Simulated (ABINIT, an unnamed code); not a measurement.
# RbBH4 (F-43m): G0W0 with ABINIT, start to end, part 2 of 3

Wanted: ground state, empty states, screening and self-energy for RbBH4 (F-43m).

ABINIT 10.8.3.22 (patched build); PBEsol and many-body steps on it, plane waves. Known limits of the many-body steps: not at the basis limit; no spin-orbit coupling; coarse k mesh.

So far. Step 2 (Ground state): The gap is indirect, with the least direct gap 0.11 eV higher.

### Step 3. Bands along the symmetry lines

Level of this step: DFT, PBEsol, plane waves, norm-conserving pseudopotentials (ABINIT).

Levels along a band path, at the cheap level, show where the edges lie and whether the meshes to come will hold them.

The input, run.abi:

```
acell 3*1.0 Angstrom
rprim 
  -0.000000000000 3.453240220000 3.453240220000
  3.453240220000 -0.000000000000 3.453240220000
  3.453240220000 3.453240220000 -0.000000000000
ntypat 3
znucl 37 5 1
natom 6
typat 1 2 3 3 3 3
xred 
  0.000000000000 0.000000000000 0.000000000000
  0.500000000000 0.500000000000 0.500000000000
  0.602415200000 0.602415200000 0.602415200000
  0.192754400000 0.602415200000 0.602415200000
  0.602415200000 0.602415200000 0.192754400000
  0.602415200000 0.192754400000 0.602415200000
pp_dirpath "pseudos"
pseudos "Rb.upf, B.upf, H.upf"
ecut 34
iscf -2
irdden 1
kptopt 0
nkpt 50
kpt 
  0.00000000 0.00000000 0.00000000
  -0.06250000 -0.06250000 0.00000000
  -0.12500000 -0.12500000 0.00000000
  -0.18750000 -0.18750000 0.00000000
  -0.25000000 -0.25000000 0.00000000
  -0.31250000 -0.31250000 0.00000000
  -0.37500000 -0.37500000 0.00000000
  -0.43750000 -0.43750000 0.00000000
  -0.50000000 -0.50000000 0.00000000
  -0.48437500 -0.48437500 0.03125000
  -0.46875000 -0.46875000 0.06250000
  -0.45312500 -0.45312500 0.09375000
  -0.43750000 -0.43750000 0.12500000
  -0.42187500 -0.42187500 0.15625000
  -0.40625000 -0.40625000 0.18750000
  -0.39062500 -0.39062500 0.21875000
  -0.37500000 -0.37500000 0.25000000
  -0.37500000 0.00000000 0.37500000
  -0.32812500 0.00000000 0.32812500
  -0.28125000 0.00000000 0.28125000
  -0.23437500 0.00000000 0.23437500
  -0.18750000 0.00000000 0.18750000
  -0.14062500 0.00000000 0.14062500
  -0.09375000 0.00000000 0.09375000
  -0.04687500 0.00000000 0.04687500
  0.00000000 0.00000000 0.00000000
  0.00000000 0.00000000 0.06250000
  0.00000000 0.00000000 0.12500000
  0.00000000 0.00000000 0.18750000
  0.00000000 0.00000000 0.25000000
  0.00000000 0.00000000 0.31250000
  0.00000000 0.00000000 0.37500000
  0.00000000 0.00000000 0.43750000
  -0.00000000 0.00000000 0.50000000
  -0.06250000 -0.03125000 0.46875000
  -0.12500000 -0.06250000 0.43750000
  -0.18750000 -0.09375000 0.40625000
  -0.25000000 -0.12500000 0.37500000
  -0.31250000 -0.15625000 0.34375000
  -0.37500000 -0.18750000 0.31250000
  -0.43750000 -0.21875000 0.28125000
  -0.50000000 -0.25000000 0.25000000
  -0.50000000 -0.28125000 0.21875000
  -0.50000000 -0.31250000 0.18750000
  -0.50000000 -0.34375000 0.15625000
  -0.50000000 -0.37500000 0.12500000
  -0.50000000 -0.40625000 0.09375000
  -0.50000000 -0.43750000 0.06250000
  -0.50000000 -0.46875000 0.03125000
  -0.50000000 -0.50000000 0.00000000
istwfk *1
nband 15
nbdbuf 2
tolwfr 1e-08
nstep 40
prtwf 0
prtvol 0
indata_prefix "in"
outdata_prefix "out"
tmpdata_prefix "tmp"
```

The run is started by

```console
$ abinit run.abi > log
```

Numbers of over 12 decimals in the logs are rounded to 6 here.

Log:

```text
.Version 10.8.3.22 of ABINIT. v10.8.2 released Aug 2026.

 Symmetries : space group F-4 3 m (#216); Bravais cF (face-center cubic)
[... echo of the input left out ...]
== DATASET  1 ==================================================================
-   mpi_nproc: 1, omp_nthreads: -1 (-1 if OMP is not activated)

--- !DatasetInfo
iteration_state: {dtset: 1, }
dimensions: {natom: 6, nkpt: 50, mband: 15, nsppol: 1, nspinor: 1, nspden: 1, mpw: 5297, }
cutoff_energies: {ecut:  34.0, pawecutdg:  -1.0, }
electrons: {nelect:   1.60000000E+01, charge:   0.00000000E+00, occopt:   1.00000000E+00, tsmear:   1.00000000E-02, }

 Real(R)+Recip(G) space primitive vectors, cartesian coordinates (Bohr,Bohr^-1):
 R(1)=  0.0000000  6.5256783  6.5256783  G(1)= -0.0766204  0.0766204  0.0766204
 R(2)=  6.5256783  0.0000000  6.5256783  G(2)=  0.0766204 -0.0766204  0.0766204
 R(3)=  6.5256783  6.5256783  0.0000000  G(3)=  0.0766204  0.0766204 -0.0766204
 Unit cell volume ucvol=  5.5578519E+02 bohr^3
 Angles (23,13,12)=  6.00000000E+01  6.00000000E+01  6.00000000E+01 degrees

 getcut: wavevector=  0.0000  0.0000  0.0000  ngfft=  50  50  50
         ecut(hartree)=     34.000   => boxcut(ratio)=   2.06490

--- Pseudopotential description ------------------------------------------------
- Rb Generated using ONCVPSP code by D. R. Hamann
- 37.00000   9.00000  180301                  znucl, zion, pspdat
12 -116133 2 -1 2280                          pspcod,pspxc,lmax,lloc,mmax
     nproj     2     2     2
  pspatm : epsatm=   34.48401057
         --- l  ekb(1:nproj) -->
             0    8.196957   -0.477221
             1    3.231347   -0.378736
             2   -1.047201    0.996637
 pspatm: atomic psp has been read  and splines computed

- B Generated using ONCVPSP code by D. R. Hamann
-  5.00000   3.00000  180301                  znucl, zion, pspdat
12 -116133 1 -1 1534                          pspcod,pspxc,lmax,lloc,mmax
     nproj     2     2     0
  pspatm : epsatm=    3.20154509
         --- l  ekb(1:nproj) -->
[...]
pspatm: atomic psp has been read  and splines computed

- H Generated using ONCVPSP code by D. R. Hamann
-  1.00000   1.00000  180301                  znucl, zion, pspdat
12 -116133 1 -1 1180                          pspcod,pspxc,lmax,lloc,mmax
     nproj     2     1     0
  pspatm : epsatm=    0.35585368
         --- l  ekb(1:nproj) -->
[...]
1   -0.494138
 pspatm: atomic psp has been read  and splines computed

--------------------------------------------------------------------------------

================================================================================
 prteigrs : about to open file out_EIG
 Non-SCF case, kpt    1 (  0.00000  0.00000  0.00000), residuals and eigenvalues=
  2.58E-09  3.19E-09  3.13E-09  4.06E-09  5.60E-09  4.63E-09  6.09E-09  8.90E-09
[...]
-9.7008E-01 -3.9281E-01 -3.8817E-01 -3.8817E-01 -2.9784E-01 -1.2952E-01
 -1.0603E-01 -1.0603E-01  1.1514E-01  2.0142E-01  2.5564E-01  2.7415E-01
[...]
--- !ResultsGS
iteration_state: {dtset: 1, }
comment   : Summary of ground state results
lattice_vectors:
- [ -0.0000000,   6.5256783,   6.5256783, ]
- [  6.5256783,  -0.0000000,   6.5256783, ]
- [  6.5256783,   6.5256783,  -0.0000000, ]
lattice_lengths: [   9.22870,    9.22870,    9.22870, ]
lattice_angles: [ 60.000,  60.000,  60.000, ] # degrees, (23, 13, 12)
lattice_volume:   5.5578519E+02
convergence: {deltae:  0.000E+00, res2:  0.000E+00, residm:  9.993E-09, diffor:  0.000E+00, }
etotal    :  -3.23630911E+01
entropy   :   0.00000000E+00
fermie    :  -1.01999336E-01
cartesian_stress_tensor: null
pressure_GPa: null
xred      :
- [  0.0000E+00,   0.0000E+00,   0.0000E+00, Rb]
- [  5.0000E-01,   5.0000E-01,   5.0000E-01,  B]
- [  6.0242E-01,   6.0242E-01,   6.0242E-01,  H]
- [  1.9275E-01,   6.0242E-01,   6.0242E-01,  H]
- [  6.0242E-01,   6.0242E-01,   1.9275E-01,  H]
- [  6.0242E-01,   1.9275E-01,   6.0242E-01,  H]
cartesian_forces: null
force_length_stats: {min: null, max: null, mean: null, }

 Integrated electronic density in atomic spheres:
 ------------------------------------------------
 Atom  Sphere_radius  Integrated_density
[...]
================================================================================

 ----iterations are completed or convergence reached----

 Mean square residual over all n,k,spin=   51.185E-10; max=  99.927E-10
 reduced coordinates (array xred) for    6 atoms
[...]
0.602415200000      0.602415200000      0.192754400000
       0.602415200000      0.192754400000      0.602415200000

 cartesian coordinates (angstrom) at end:
    1      0.000000     0.000000     0.000000
    2      3.453240     3.453240     3.453240
    3      4.160569     4.160569     4.160569
    4      4.160569     2.745912     2.745912
    5      2.745912     2.745912     4.160569
    6      2.745912     4.160569     2.745912
 length scales=  1.889726125908  1.889726125908  1.889726125908 bohr
              =  1.000000000000  1.000000000000  1.000000000000 angstroms
 prteigrs : about to open file out_EIG
 Eigenvalues (hartree) for nkpt=  50  k points:
 kpt#   1, nband= 15, wtk=  1.00000, kpt=  0.0000  0.0000  0.0000 (reduced coord)
[...]
kpt#   2, nband= 15, wtk=  1.00000, kpt= -0.0625 -0.0625  0.0000 (reduced coord)
[...]
kpt#   3, nband= 15, wtk=  1.00000, kpt= -0.1250 -0.1250  0.0000 (reduced coord)
[...]
kpt#  49, nband= 15, wtk=  1.00000, kpt= -0.5000 -0.4687  0.0313 (reduced coord)
  -0.97008   -0.39277   -0.38825   -0.38821   -0.29761   -0.12952   -0.10642   -0.10609
   0.11606    0.20227    0.25284    0.27476    0.29634    0.31257    0.31335
 kpt#  50, nband= 15, wtk=  1.00000, kpt= -0.5000 -0.5000  0.0000 (reduced coord)
  -0.97008   -0.39281   -0.38817   -0.38817   -0.29784   -0.12952   -0.10603   -0.10603
   0.11514    0.20142    0.25564    0.27415    0.29724    0.31223    0.31223

== END DATASET(S) ==============================================================
================================================================================

 -outvars: echo values of variables after computation  --------
            nband          15
             nkpt          50
          spgroup         216
 [... the other variables as echoed above ...]

 Calculation completed.
```

This step gave:

- gap: 5.909 eV
- k of the valence top: 0, 0, 0
- k of the conduction bottom: -0.5, -0.5, 0
- least direct gap: 6.018 eV

The gap is 5.909 eV, as in the run before at this level.

Electronic bands along the path, in eV, zero at the top of the highest filled band; v1 is the highest filled band, c1 the lowest empty one:

```csv
point,v4,v3,v2,v1,c1,c2,c3,c4
Γ,-5.71,0.00,0.00,0.00,6.17,7.51,7.51,7.51
halfway,-5.35,-0.65,-0.07,-0.07,6.39,7.21,8.97,8.97
X,-5.33,-0.75,-0.11,-0.11,5.91,8.26,9.73,10.24
halfway,-5.28,-0.75,-0.18,-0.13,6.10,8.43,9.28,10.35
U,-5.18,-0.79,-0.29,-0.19,6.64,8.40,9.02,10.11
jump to K,-5.18,-0.79,-0.29,-0.19,6.64,8.40,9.02,10.11
halfway,-5.24,-0.71,-0.20,-0.13,7.07,7.40,8.15,9.04
Γ,-5.71,0.00,0.00,0.00,6.17,7.51,7.51,7.51
halfway,-5.34,-0.57,-0.13,-0.13,6.88,7.48,8.14,8.14
L,-4.96,-1.10,-0.26,-0.26,7.19,8.34,9.70,9.70
halfway,-5.06,-0.94,-0.30,-0.22,7.30,7.82,9.35,9.80
W,-5.17,-0.75,-0.39,-0.16,7.18,7.58,8.93,10.23
halfway,-5.25,-0.75,-0.25,-0.13,6.30,8.57,8.82,10.50
X,-5.33,-0.75,-0.11,-0.11,5.91,8.26,9.73,10.24
```

### Step 4. Empty states on the mesh, 2×2×2 mesh, 155 bands

The sums over transitions need many empty states on a uniform mesh; this step solves for them.

The input, run.abi:

```
acell 3*1.0 Angstrom
rprim 
  -0.000000000000 3.453240220000 3.453240220000
  3.453240220000 -0.000000000000 3.453240220000
  3.453240220000 3.453240220000 -0.000000000000
ntypat 3
znucl 37 5 1
natom 6
typat 1 2 3 3 3 3
xred 
  0.000000000000 0.000000000000 0.000000000000
  0.500000000000 0.500000000000 0.500000000000
  0.602415200000 0.602415200000 0.602415200000
  0.192754400000 0.602415200000 0.602415200000
  0.602415200000 0.602415200000 0.192754400000
  0.602415200000 0.192754400000 0.602415200000
pp_dirpath "pseudos"
pseudos "Rb.upf, B.upf, H.upf"
ecut 34
ngkpt 2 2 2
nshiftk 1
shiftk 0 0 0
kptopt 1
chksymbreak 0
iscf -2
irdden 1
istwfk *1
nband 155
nbdbuf 14
tolwfr 1e-09
nstep 60
prtvol 0
indata_prefix "in"
outdata_prefix "out"
tmpdata_prefix "tmp"
```

The run is started by

```console
$ abinit run.abi > log
```

Log:

```text
.Version 10.8.3.22 of ABINIT. v10.8.2 released Aug 2026.

 Symmetries : space group F-4 3 m (#216); Bravais cF (face-center cubic)
[... echo of the input left out ...]
== DATASET  1 ==================================================================
-   mpi_nproc: 1, omp_nthreads: -1 (-1 if OMP is not activated)

--- !DatasetInfo
iteration_state: {dtset: 1, }
dimensions: {natom: 6, nkpt: 3, mband: 155, nsppol: 1, nspinor: 1, nspden: 1, mpw: 5290, }
cutoff_energies: {ecut:  34.0, pawecutdg:  -1.0, }
electrons: {nelect:   1.60000000E+01, charge:   0.00000000E+00, occopt:   1.00000000E+00, tsmear:   1.00000000E-02, }

 Real(R)+Recip(G) space primitive vectors, cartesian coordinates (Bohr,Bohr^-1):
 R(1)=  0.0000000  6.5256783  6.5256783  G(1)= -0.0766204  0.0766204  0.0766204
 R(2)=  6.5256783  0.0000000  6.5256783  G(2)=  0.0766204 -0.0766204  0.0766204
 R(3)=  6.5256783  6.5256783  0.0000000  G(3)=  0.0766204  0.0766204 -0.0766204
 Unit cell volume ucvol=  5.5578519E+02 bohr^3
 Angles (23,13,12)=  6.00000000E+01  6.00000000E+01  6.00000000E+01 degrees

 getcut: wavevector=  0.0000  0.0000  0.0000  ngfft=  50  50  50
         ecut(hartree)=     34.000   => boxcut(ratio)=   2.06490

--- Pseudopotential description ------------------------------------------------
- Rb Generated using ONCVPSP code by D. R. Hamann
- 37.00000   9.00000  180301                  znucl, zion, pspdat
12 -116133 2 -1 2280                          pspcod,pspxc,lmax,lloc,mmax
     nproj     2     2     2
  pspatm : epsatm=   34.48401057
         --- l  ekb(1:nproj) -->
             0    8.196957   -0.477221
             1    3.231347   -0.378736
             2   -1.047201    0.996637
 pspatm: atomic psp has been read  and splines computed

- B Generated using ONCVPSP code by D. R. Hamann
-  5.00000   3.00000  180301                  znucl, zion, pspdat
12 -116133 1 -1 1534                          pspcod,pspxc,lmax,lloc,mmax
     nproj     2     2     0
  pspatm : epsatm=    3.20154509
         --- l  ekb(1:nproj) -->
[...]
pspatm: atomic psp has been read  and splines computed

- H Generated using ONCVPSP code by D. R. Hamann
-  1.00000   1.00000  180301                  znucl, zion, pspdat
12 -116133 1 -1 1180                          pspcod,pspxc,lmax,lloc,mmax
     nproj     2     1     0
  pspatm : epsatm=    0.35585368
         --- l  ekb(1:nproj) -->
[...]
1   -0.494138
 pspatm: atomic psp has been read  and splines computed

--------------------------------------------------------------------------------

================================================================================
 prteigrs : about to open file out_EIG
 Non-SCF case, kpt    1 (  0.00000  0.00000  0.00000), residuals and eigenvalues=
  3.60E-10  1.75E-10  3.54E-10  5.48E-10  4.64E-11  1.09E-10  1.92E-10  7.51E-10
  5.83E-11  6.74E-11  9.05E-11  5.05E-10  1.04E-10  4.15E-10  4.00E-11  7.53E-11
  7.85E-11  1.38E-10  3.48E-11  5.35E-11  9.38E-11  6.73E-11  1.64E-10  2.78E-10
[...]
-9.7048E-01 -3.8533E-01 -3.8533E-01 -3.8533E-01 -3.1202E-01 -1.0200E-01
 -1.0200E-01 -1.0200E-01  1.2464E-01  1.7413E-01  1.7413E-01  1.7413E-01
  2.3095E-01  2.3095E-01  2.8119E-01  4.3853E-01  4.3853E-01  4.3853E-01
[...]
2.6054E+00  2.6317E+00  2.6317E+00  2.6672E+00  2.7224E+00  2.7494E+00
  2.7494E+00  2.7494E+00  2.7863E+00  2.7863E+00  2.7863E+00  2.8654E+00
  2.8885E+00  2.8904E+00  2.8914E+00  2.8925E+00  2.8965E+00
 prteigrs : prtvol=0 or 1, do not print more k-points.

--- !ResultsGS
iteration_state: {dtset: 1, }
comment   : Summary of ground state results
lattice_vectors:
- [ -0.0000000,   6.5256783,   6.5256783, ]
- [  6.5256783,  -0.0000000,   6.5256783, ]
- [  6.5256783,   6.5256783,  -0.0000000, ]
lattice_lengths: [   9.22870,    9.22870,    9.22870, ]
lattice_angles: [ 60.000,  60.000,  60.000, ] # degrees, (23, 13, 12)
lattice_volume:   5.5578519E+02
convergence: {deltae:  0.000E+00, res2:  0.000E+00, residm:  9.952E-10, diffor:  0.000E+00, }
etotal    :  -3.23630911E+01
entropy   :   0.00000000E+00
fermie    :  -1.01999336E-01
cartesian_stress_tensor: null
pressure_GPa: null
xred      :
- [  0.0000E+00,   0.0000E+00,   0.0000E+00, Rb]
- [  5.0000E-01,   5.0000E-01,   5.0000E-01,  B]
- [  6.0242E-01,   6.0242E-01,   6.0242E-01,  H]
- [  1.9275E-01,   6.0242E-01,   6.0242E-01,  H]
- [  6.0242E-01,   6.0242E-01,   1.9275E-01,  H]
- [  6.0242E-01,   1.9275E-01,   6.0242E-01,  H]
cartesian_forces: null
force_length_stats: {min: null, max: null, mean: null, }

 Integrated electronic density in atomic spheres:
 ------------------------------------------------
 Atom  Sphere_radius  Integrated_density
[...]
================================================================================

 ----iterations are completed or convergence reached----

 Mean square residual over all n,k,spin=   33.109E-11; max=  99.520E-11
 reduced coordinates (array xred) for    6 atoms
[...]
0.602415200000      0.192754400000      0.602415200000

 cartesian coordinates (angstrom) at end:
    1      0.000000     0.000000     0.000000
    2      3.453240     3.453240     3.453240
    3      4.160569     4.160569     4.160569
    4      4.160569     2.745912     2.745912
    5      2.745912     2.745912     4.160569
    6      2.745912     4.160569     2.745912
 length scales=  1.889726125908  1.889726125908  1.889726125908 bohr
              =  1.000000000000  1.000000000000  1.000000000000 angstroms
 prteigrs : about to open file out_EIG
 Eigenvalues (hartree) for nkpt=   3  k points:
 kpt#   1, nband=155, wtk=  0.12500, kpt=  0.0000  0.0000  0.0000 (reduced coord)
[...]
2.60543    2.60543    2.60543    2.63173    2.63173    2.66715    2.72237    2.74942
   2.74942    2.74942    2.78627    2.78627    2.78628    2.86536    2.88851    2.89042
   2.89142    2.89252    2.89649
 prteigrs : prtvol=0 or 1, do not print more k-points.

== END DATASET(S) ==============================================================
================================================================================

 -outvars: echo values of variables after computation  --------
            nband         155
             nkpt           3
          spgroup         216
 [... the other variables as echoed above ...]

 Calculation completed.
```

This step gave:

- gap: 5.909 eV
- k of the valence top: 0, 0, 0
- k of the conduction bottom: 0.5, 0.5, 0
- least direct gap: 6.018 eV
- k points computed: 3
- lowest point of the top converged band, above the valence top: 74.3886 eV

On this mesh the gap is 5.909 eV.

### Step 5. Screening, 2×2×2 mesh, 141 bands, screening to 176.9 eV

The RPA dielectric matrix is built and inverted for each q.

This step: RPA screening on PBEsol, plane waves, norm-conserving pseudopotentials.

run.abi: that of step 4 with these lines changed.

```diff
@@ -24,10 +24,11 @@
 chksymbreak 0
-iscf -2
-irdden 1
 istwfk *1
-nband 155
-nbdbuf 14
-tolwfr 1e-09
-nstep 60
-prtvol 0
+occopt 1
+irdwfk 1
+optdriver 3
+nband 141
+ecuteps 6.5
+inclvkb 2
+awtr 1
+symchi 1
 indata_prefix "in"
```

The run is started by

```console
$ abinit run.abi > log
```

Log:

```text
.Version 10.8.3.22 of ABINIT. v10.8.2 released Aug 2026.

 Symmetries : space group F-4 3 m (#216); Bravais cF (face-center cubic)
[... echo of the input left out ...]
== DATASET  1 ==================================================================
-   mpi_nproc: 1, omp_nthreads: -1 (-1 if OMP is not activated)

--- !DatasetInfo
iteration_state: {dtset: 1, }
dimensions: {natom: 6, nkpt: 3, mband: 141, nsppol: 1, nspinor: 1, nspden: 1, mpw: 5290, }
cutoff_energies: {ecut:  34.0, pawecutdg:  -1.0, }
electrons: {nelect:   1.60000000E+01, charge:   0.00000000E+00, occopt:   1.00000000E+00, tsmear:   1.00000000E-02, }

 SCREENING: Calculation of the susceptibility and dielectric matrices

 Based on a program developped by R.W. Godby, V. Olevano, G. Onida, and L. Reining.
 Incorporated in ABINIT by V. Olevano, G.-M. Rignanese, and M. Torrent.
.Using double precision arithmetic ; gwpc =  8

[... cell and pseudopotentials left out ...]
--------------------------------------------------------------------------------

 ==== K-mesh for the wavefunctions ====
 Number of points in the irreducible wedge :     3
[... list of points left out ...]
 Together with 24 symmetry operations and time-reversal symmetry
 yields     8 points in the full Brillouin Zone.

 ==== Q-mesh for the screening function ====
 Number of points in the irreducible wedge :     3
[... list of points left out ...]
 Together with 24 symmetry operations and time-reversal symmetry
 yields     8 points in the full Brillouin Zone.

 setmesh: FFT mesh size selected  =    36x   36x   36
          total number of points  =        46656

 vcoul_init : cutoff-mode = AUXILIARY_FUNCTION
 q-points for optical limit:   1
     1)      0.000010    0.000020    0.000030

- screening: taking advantage of time-reversal symmetry
- Maximum band index for partially occupied states nbvw = 8
- Remaining bands to be divided among processors   nbcw = 133
- Number of bands treated by each node ~133

 Number of electrons calculated from density =   16.0000; Expected =   16.0000
 average of density, n =  0.028788
 r_s =    2.0241
 omega_plasma =   16.3667 [eV]

 calculating chi0 at frequencies [eV] :
  1    0.000000E+00    0.000000E+00
  2    0.000000E+00    1.636674E+01

--------------------------------------------------------------------------------
  q-point number  1        q = ( 0.000000, 0.000000, 0.000000) [r.l.u.]
--------------------------------------------------------------------------------
[... chi0 elements left out ...]
 For q-point:  0.000010 0.000020 0.000030
  dielectric constant =   2.3314
  dielectric constant without local fields =   2.6862

  Average fulfillment of the sum rule on Im[epsilon] for q-point    1 :     86.16  [%]
[... wings left out ...]
  q-point number  2        q = ( 0.500000, 0.000000, 0.000000) [r.l.u.]
--------------------------------------------------------------------------------
[... chi0 elements left out ...]
  Average fulfillment of the sum rule on Im[epsilon] for q-point    2 :     90.10  [%]

 [... 1 further q-points ...]
```

Numbers from this step:

- ε∞ with local fields, on this mesh, along the program's q direction: 2.331
- the same without local fields: 2.686
- plasma frequency: 16.37 eV
- plane waves in the screening matrix: 459

Local fields lower ε∞ by 13 %. On a Γ-centred mesh this coarse the value itself is usually too large, while a short band sum pulls it down.

(Continued in part 3 of 3.)

[Paths, hosts, dates, memory and timing lines, banners, echoed tables and standing remarks are left out of the program output.]

[Logs are printed without paths, hosts, clocks, repeated set-up lines and the standing remarks that a program may print on its own settings, such as how far it seeks lower states.]

[Runs of the session that timed out or met a known fault of the program may be left out.]

[Hosts, paths, dates, database ids (printed as entryN), source tags and the programs' standing remarks are cut or masked in the printed files.]

[G0W0 gaps are taken among the corrected bands and points alone; a level outside them can change the order at an edge.]

[Where the unnamed code stands beside ABINIT at settings called matched, ABINIT's density can come from a denser mesh and the files from another edition; pairs whose starting gaps differed by over 0.03 eV were left out, so agreement reads better than it is.]
